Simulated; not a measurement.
**Cs2LiScF6 (Fm-3m): G0W0 levels on several kinds of atomic data**

How far do the atomic datasets move the G0W0 levels of Cs2LiScF6 (Fm-3m)?

Main program and level: unnamed code; G0W0 on PBE, plane waves, several kinds of atomic data.

This is a report of a sequence of runs, with most program output left out.

**1. The structure**

It takes space group Fm-3m (No. 225, cubic). The conventional cell has a = 8.791 Å, b = 8.791 Å, c = 8.791 Å, α = 90.00°, β = 90.00°, γ = 90.00°. Cs has 12 F at 3.11 Å nearest. Li has 6 F at 2.33 Å nearest. Nearest to Sc lie 6 F at 2.06 Å. Nearest to F lie 1 Sc at 2.06 Å and 1 Li at 2.33 Å and 4 Cs at 3.11 Å. Farther neighbours and most contacts between anions are not listed.

The cell and positions are those that the Materials Project relaxed with its own functionals (PBE, PBE+U or r2SCAN), kept fixed. Spin-orbit coupling is left out unless a step names it.

**2. PAW set soft_1 data**

G0W0 replaces the xc potential by the self-energy, built once from these orbitals. Only a window of levels is corrected, while the sums run over the empty bands that the input names. This step takes PAW set soft_1 files.

This step: G0W0 on PBE, plane waves, PAW; PAW set soft_1.

input.yaml reads:

```yaml
crystal:
  lattice:
    - [0.0, 4.3957373378, 4.3957373378]
    - [4.3957373378, 0.0, 4.3957373378]
    - [4.3957373378, 4.3957373378, 0.0]
  atoms:
    - { symbol: Cs, position: [0.75, 0.75, 0.75] }
    - { symbol: Cs, position: [0.25, 0.25, 0.25] }
    - { symbol: Li, position: [0.5, 0.5, 0.5] }
    - { symbol: Sc, position: [0.0, 0.0, 0.0] }
    - { symbol: F, position: [0.76533224, 0.23466776, 0.23466776] }
    - { symbol: F, position: [0.23466776, 0.23466776, 0.76533224] }
    - { symbol: F, position: [0.23466776, 0.76533224, 0.76533224] }
    - { symbol: F, position: [0.23466776, 0.76533224, 0.23466776] }
    - { symbol: F, position: [0.76533224, 0.23466776, 0.76533224] }
    - { symbol: F, position: [0.76533224, 0.76533224, 0.23466776] }
kpoints:
  mp_grid: { grid: [2, 2, 2] }
hamiltonian:
  xc: pbe
  pseudopotentials: { kind: paw, paw: { folder: soft_1 } }
scf:
  occupations: { method: fixed }
gw:
  n_empty_bands: 708
  ecut_chi: 150.0
  qp_bands: [v6, c3]
  qp_kpoints: [[0, 0, 0]]
  screening: { model: contour_deformation }
```

Run with:

```bash
$ dft run input.yaml --threads 2 --pin off --max-ram 92160MiB --backend cuda --events-out ev --progress --plain --runs-dir out --devices 1 --max-vram 13GiB
```

Run time: 18 s. Hardware: 1 × NVIDIA H100 80GB HBM3 (shared by 6 runs) with 2 threads of AMD EPYC 7R13 (Zen 3), shared host; peak memory 1.3 GiB.

Numbers from this step:

* bands summed: 745
* RPA ε∞ on this mesh (eigenvalues): 2.331, 2.331, 2.331
* plane waves in the screening matrix: 725
* q-points in the mesh: 8
* least direct G0W0 gap on the computed points: 11.17 eV

**3. Hard PAW data**

This step: G0W0 on PBE, plane waves, PAW.

input.yaml: that of step 2 with these lines changed.

```diff
@@ -20,3 +20,3 @@
   xc: pbe
-  pseudopotentials: { kind: paw, paw: { folder: soft_1 } }
+  pseudopotentials: { kind: paw, source: dft }
 scf:
```

The job ended after 23 s (1 × NVIDIA H100 80GB HBM3 (shared by 6 runs) with 2 threads; peak memory 2 GiB; 26 s of CPU time).

Numbers from this step:

| Item | Value |
| --- | --- |
| bands summed | 745 |
| RPA ε∞ on this mesh (eigenvalues) | 2.333, 2.333, 2.333 |
| plane waves in the screening matrix | 725 |
| q-points in the mesh | 8 |
| least direct G0W0 gap on the computed points | 11.17 eV |

**4. Norm-conserving data**

This step: G0W0 on PBE, plane waves, norm-conserving pseudopotentials.

input.yaml: that of step 3 with these lines changed.

```diff
@@ -20,3 +20,3 @@
   xc: pbe
-  pseudopotentials: { kind: paw, source: dft }
+  pseudopotentials: { kind: nc }
 scf:
```

Wall time 22 s (1 × NVIDIA H100 80GB HBM3 (shared by 6 runs) with 2 threads); peak memory 2.2 GiB.

Numbers from this step:

```
bands summed                                 : 745
RPA ε∞ on this mesh (eigenvalues)            : 2.334, 2.334, 2.334
plane waves in the screening matrix          : 725
least direct G0W0 gap on the computed points : 11.17 eV
```

**5. All-electron data**

This step: G0W0 on PBE, plane waves, all-electron datasets made for the crystal.

input.yaml: that of step 4 with these lines changed.

```diff
@@ -20,3 +20,3 @@
   xc: pbe
-  pseudopotentials: { kind: nc }
+  pseudopotentials: { kind: all_electron }
 scf:
```

Run time: 81 s. Hardware: 1 × NVIDIA H100 80GB HBM3 (shared by 6 runs) with 2 threads; peak memory 7.4 GiB.

Numbers from this step:

| Property | Result |
| --- | --- |
| bands summed | 802 |
| RPA ε∞ on this mesh (eigenvalues) | 2.335, 2.335, 2.335 |
| plane waves in the screening matrix | 725 |
| least direct G0W0 gap on the computed points | 11.16 eV |

**6. The levels at Γ**

PBE levels at Γ, in eV from the top filled level at Γ, which need not be the valence top:

| band | PAW set soft_1 | hard PAW | norm-conserving | all-electron |
| --- | --- | --- | --- | --- |
| v6 | -0.010 | -0.010 | -0.012 | -0.010 |
| v5 | -0.010 | -0.010 | -0.012 | -0.010 |
| v4 | -0.010 | -0.010 | -0.012 | -0.010 |
| v3 | 0.000 | 0.000 | 0.000 | 0.000 |
| v2 | 0.000 | 0.000 | 0.000 | 0.000 |
| v1 | 0.000 | 0.000 | 0.000 | 0.000 |
| c1 | 6.689 | 6.687 | 6.689 | 6.686 |
| c2 | 6.689 | 6.687 | 6.689 | 6.686 |
| c3 | 6.689 | 6.687 | 6.689 | 6.686 |

G0W0 levels at Γ, in eV from the top filled level at Γ, which need not be the valence top:

| band | PAW set soft_1 | hard PAW | norm-conserving | all-electron |
| --- | --- | --- | --- | --- |
| v6 | 0.002 | 0.006 | 0.005 | -0.007 |
| v5 | 0.002 | 0.006 | 0.005 | -0.007 |
| v4 | 0.002 | 0.006 | 0.005 | -0.007 |
| v3 | 0.000 | 0.000 | 0.000 | 0.000 |
| v2 | 0.000 | 0.000 | 0.000 | 0.000 |
| v1 | 0.000 | 0.000 | 0.000 | 0.000 |
| c1 | 11.171 | 11.177 | 11.179 | 11.163 |
| c2 | 11.171 | 11.177 | 11.179 | 11.163 |
| c3 | 11.171 | 11.177 | 11.179 | 11.163 |

Times are wall times on 1 × NVIDIA H100 80GB HBM3 (shared by 6 runs) with 2 threads of AMD EPYC 7R13 (Zen 3), shared host, good to a factor of about two.

| data | cutoff (eV) | plane waves | electrons | time | host memory (GiB) |
| --- | --- | --- | --- | --- | --- |
| PAW set soft_1 | 420 | 3287 | 74.0 | 18 s | 1.3 |
| hard PAW | 1050 | 13323 | 74.0 | 23 s | 2.0 |
| norm-conserving | 1320 | 18499 | 74.0 | 22 s | 2.2 |
| all-electron | 3300 | 72929 | 188.0 | 81 s | 7.4 |

**7. What came out**

| Quantity | Value |
| --- | --- |
| PAW set soft_1 | direct gap at Γ 11.17 eV (start 6.69 eV) |
| hard PAW | direct gap at Γ 11.18 eV (start 6.69 eV) |
| norm-conserving | direct gap at Γ 11.18 eV (start 6.69 eV) |
| all-electron | direct gap at Γ 11.16 eV (start 6.69 eV) |
| settings | 2×2×2 mesh, 708 empty bands, screening to 150 eV |

What this shows: Against the all-electron run, the direct G0W0 gap at Γ differs by +0.01 eV (PAW set soft_1), +0.01 eV (hard PAW) and +0.02 eV (norm-conserving), and the starting gap by +0.003, +0.001 and +0.003 eV. The largest difference in any level is +0.02 eV, for c1 on norm-conserving data. All runs share mesh, empty bands and screening cutoff, which are modest; harder data converge more slowly in bands, so part of the differences is basis error. The many-body steps are scalar-relativistic: spin-orbit coupling is not in them.

[Paths, hosts, dates, memory and timing lines, banners, echoed tables and standing remarks are left out of the program output.]

[Logs are printed without paths, hosts, clocks, repeated set-up lines and the standing remarks that a program may print on its own settings, such as how far it seeks lower states.]

[Runs of the session that timed out or met a known fault of the program may be left out.]

[Cells called generated may have been cut or substituted from an entry of the Crystallography Open Database or the Materials Project.]

[Hosts, paths, dates, database ids (printed as entryN), source tags and the programs' standing remarks are cut or masked in the printed files.]
